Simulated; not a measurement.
# Settings and their price: amorphous Si0.5Ge0.5 (532 atoms)

Density of this cell: 3.87 g/cm³. The cell holds 532 atoms: 266 Si and 266 Ge. Cell: a = 22.574 Å, b = 22.574 Å, c = 22.574 Å, α = 90.0°, β = 90.0°, γ = 90.0°. 532 atoms (266 Si, 266 Ge) placed at random at 3.87 g/cm³, melted at 3500 K for 10 ps at fixed volume with the Tersoff potential (Tersoff, Phys. Rev. B 39, 5566 (1989)). Quenched from 3500 K to 300 K at 100 K/ps and fixed volume, held 5 ps.

Geometry: as built.

Reference run: Kohn-Sham DFT, PBE, PAW (set soft_1), plane waves, cutoff 420 eV, Γ point, gaussian smearing of 0.05 eV.

| Item | Value |
| --- | --- |
| r.m.s. force component | 0.4359 eV/Å |
| pressure | 1.254 GPa |
| spacing of highest filled and lowest empty level | 0.0155 eV |
| SCF cycles | 19 |
| time | 28 s on 1 × NVIDIA GB200 with 32 threads of Arm Neoverse V2, shared host |

Variants, in no order:
A. functional revPBE
B. cutoff 200 eV
C. support functions high
D. support functions low
E. functional r2SCAN (500 eV)

Q: Order the variants from the smallest to the largest r.m.s. change of the forces.

C, D, A, B, E.

```csv
variant,"Δ force, r.m.s. (meV/Å)",share of r.m.s. force (%)
C. support functions high,0.158,0.0363
D. support functions low,0.408,0.0937
A. functional revPBE,12.6,2.89
B. cutoff 200 eV,51.7,11.9
E. functional r2SCAN (500 eV),91.1,20.9
```

[Logs are printed without paths, hosts, clocks, repeated set-up lines and the standing remarks that a program may print on its own settings, such as how far it seeks lower states.]

[Hosts, paths, dates, database ids (printed as entryN), source tags and the programs' standing remarks are cut or masked in the printed files.]
